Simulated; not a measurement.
# Predicting a coupling of GdCd from a short series in isotropic strain

One exchange coupling of GdCd was computed for several values of isotropic strain. Fit a simple law to all rows but one, and predict the row left out.

Calculated with an electronic-structure code; PBEsol with U = 6 eV on Gd f; plane-wave spin-polarised DFT, collinear, default PAW files, exchange couplings from one run's states.

## Step 1: Set-up

Symmetry: Pm-3m, No. 221, cubic system. The conventional cell has a = 3.760 Å, b = 3.760 Å, c = 3.760 Å, α = 90.00°, β = 90.00°, γ = 90.00°. Nearest to Gd lie 8 Cd at 3.26 Å. Nearest to Cd lie 8 Gd at 3.26 Å. Farther neighbours are not listed.

## Step 2: The reference run

Input file input.yaml:

```yaml
crystal:
  lattice:
    - [3.75958674, 0.0, 0.0]
    - [0.0, 3.75958674, 0.0]
    - [0.0, 0.0, 3.75958674]
  atoms:
    - { symbol: Gd, position: [0.5, 0.5, 0.5], spin: 7.3 }
    - { symbol: Cd, position: [0.0, 0.0, 0.0] }
magnetization:
  spin_polarized: true
kpoints:
  mp_grid: { grid: [10, 10, 10] }
  band_path:
    path:
      - [0.0, 0.0, 0.0]
      - [0.0, 0.5, 0.0]
      - [0.5, 0.5, 0.0]
      - [0.0, 0.0, 0.0]
      - [0.5, 0.5, 0.5]
      - [0.0, 0.5, 0.0]
      - [0.5, 0.5, 0.5]
    npoints: 11
hamiltonian:
  xc: pbesol
  hubbard:
    sites: [{ species: Gd, l: f, u_eff: 6.0 }]
    projectors: ortho-atomic
scf:
  occupations: { method: fermi_dirac, width: 0.1 }
  lower_state_search: "off"
output:
  write_bands: true
  eigenstates:
    nscf_kmesh: { grid: [10, 10, 10] }
    top_band: c57
    exchange_couplings: { magnetic: [{ species: Gd }] }
checkpoint:
  read: ground.run
```

On the command line:

```sh
$ dft run input.yaml --threads 4 --pin off --max-ram 8192MiB --backend cpu --events-out ev --progress --plain --runs-dir out
```

Numbers of over 12 decimals in the logs are rounded to 6 here.

Output:

```text
[...]
k-point 0 ↑: bands = [... 15 lower, 4.9557, 4.9752, 4.9954, 4.9954, 4.9954, 6.4913, 12.9807, 12.9807, ... 5 higher]
  k-point 1 ↑: bands = [... 15 lower, 4.9524, 4.9723, 5.0434, 5.0434, 5.0715, 6.6347, 12.9752, 12.9924, ... 5 higher]
  k-point 2 ↑: bands = [... 15 lower, 4.9597, 5.0315, 5.0988, 5.0988, 5.1511, 7.0548, 12.7520, 13.0238, ... 5 higher]
  k-point 55 ↓: bands = [... 15 lower, 11.9325, 13.2070, 16.2148, 16.2148, 16.2148, 16.2866, 16.2866, 16.2866, ... 5 higher]
Occupation matrices written to <dir>
[key lines of the parts left out:]
SCF converged after 2 iterations
Magnetization: 7.7566 μB (22.8783 up, 15.1217 down)
Free energy (F): -17412.612691 eV
Fermi energy:    13.411841 eV
```

It took 88 s on 4 threads of Arm Neoverse V1, shared host; peak memory 1.8 GiB; 5.5 min of CPU time.

The state is ferromagnetic, the couplings are taken by the formula for constrained moments, and E = −Σ J_ij e_i·e_j over ordered pairs of unit vectors. The series follows the Gd–Gd pairs at 3.76 Å that are the strongest in this run. The other runs scale the cell and the atoms with it by 1 + ε, without relaxing, and converge the same order anew.

## Step 3: The series

| strain ε (%) | J (meV) | mean-field temperature (K) | largest moment (μB) | cheapest rotation on the mesh | gap |
| --- | --- | --- | --- | --- | --- |
| -4 | 3.329 | 264 | 7.32 | not negative | none |
| -2 | ? | ? | ? | ? | ? |
| 0 | 2.848 | 222 | 7.34 | not negative | none |
| +2 | 2.726 | 201 | 7.35 | not negative | none |
| +4 | 2.581 | 180 | 7.36 | not negative | none |

The cheapest rotation is the lowest energy of a small turn of the moments; a negative one marks a state that is not the lowest by its couplings. Wanted: J at strain ε = -2 %.

## Step 4: The fit

J is a net of several terms, and no law is assured; as a first guess try a power of the distance, |J| ∝ d^(−n), a straight line of ln|J| against ln(1 + ε): ln|J| = a + b ln(1 + ε), with n = −b.

| x = ln(1 + ε) | y = ln\|J\| | x − x̄ | y − ȳ | fit |
| --- | --- | --- | --- | --- |
| -0.04082 | 1.203 | -0.0454 | 0.153 | 1.194 |
| 0 | 1.047 | -0.00455 | -0.00346 | 1.065 |
| 0.01980 | 1.003 | 0.0153 | -0.0472 | 1.002 |
| 0.03922 | 0.9482 | 0.0347 | -0.102 | 0.9400 |

With x̄ = 0.004550 and ȳ = 1.050, least squares gives b = Σ(x − x̄)(y − ȳ)/Σ(x − x̄)² = -3.176 and a = ȳ − b x̄ = 1.065. At x = -0.02020 the line gives y = 1.129, so J = 3.09 meV.

## Step 5: Results

```
J predicted by the fit                     : 3.09 meV
J of the withheld run                      : 3.07 meV
mean-field temperature of the withheld run : 245 K
largest moment of the withheld run         : 7.33 μB
its cheapest rotation and gap              : not negative, none
```

**Reading.** The fit predicts 3.09 meV, and the withheld run gave 3.07 meV: a miss of under 1 %. The line holds the rows used within 2 % of J. The mean exponent is n = 3.2; between neighbouring rows it runs from 2.2 to 3.8.

**Limits.** Computed site moments are counted inside spheres whose size follows the cell. Atoms were strained with the cell and not relaxed. Couplings of f moments are uncertain: rigid ones can be several times the constrained ones, and both can miss. Temperatures are mean-field values for classical spins, which lie above the model's own transition. Against total energies, these couplings put the other orders at 19 meV («antiferro q=(0,0,1/2) +−», self-consistent 37), 26 meV («antiferro q=(0,1/2,1/2) +−», self-consistent 50) and 46 meV («antiferro q=(1/2,1/2,1/2) +−», self-consistent 76) a magnetic atom above «ferro +» (free energies at a smearing of 0.1 eV; pairs out to 11.3 Å, the last 1 Å of which moves the sums by up to 0.44 meV; q in fractions of the reciprocal vectors of the smallest cell). The cell is a computed entry of a database, at its computed volume; whether it is the phase that this substance takes at low temperature was not checked, so the results belong to this structure alone. Left out of this account: 1 Monte Carlo run that failed a check (kept pairs that miss the full mean field or do not join the spins in all directions, a cold end out of equilibrium, or a doubtful anisotropy). The program's own search for lower states was off in the run that this rests on. The 4f shell is half filled, so it carries no orbital moment to first order.

[Logs and program files are shortened in this print: banners, set-up blocks, solver, clock and traceback lines can be left out without a mark of their own.]

[Logs are printed without paths, hosts, clocks, repeated set-up lines and the standing remarks that a program may print on its own settings, such as how far it seeks lower states.]

[Hosts, paths, dates, database ids (printed as entryN), source tags and the programs' standing remarks are cut or masked in the printed files.]

[Where a cell is said to come from a database of computed structures, the database is the Materials Project.]
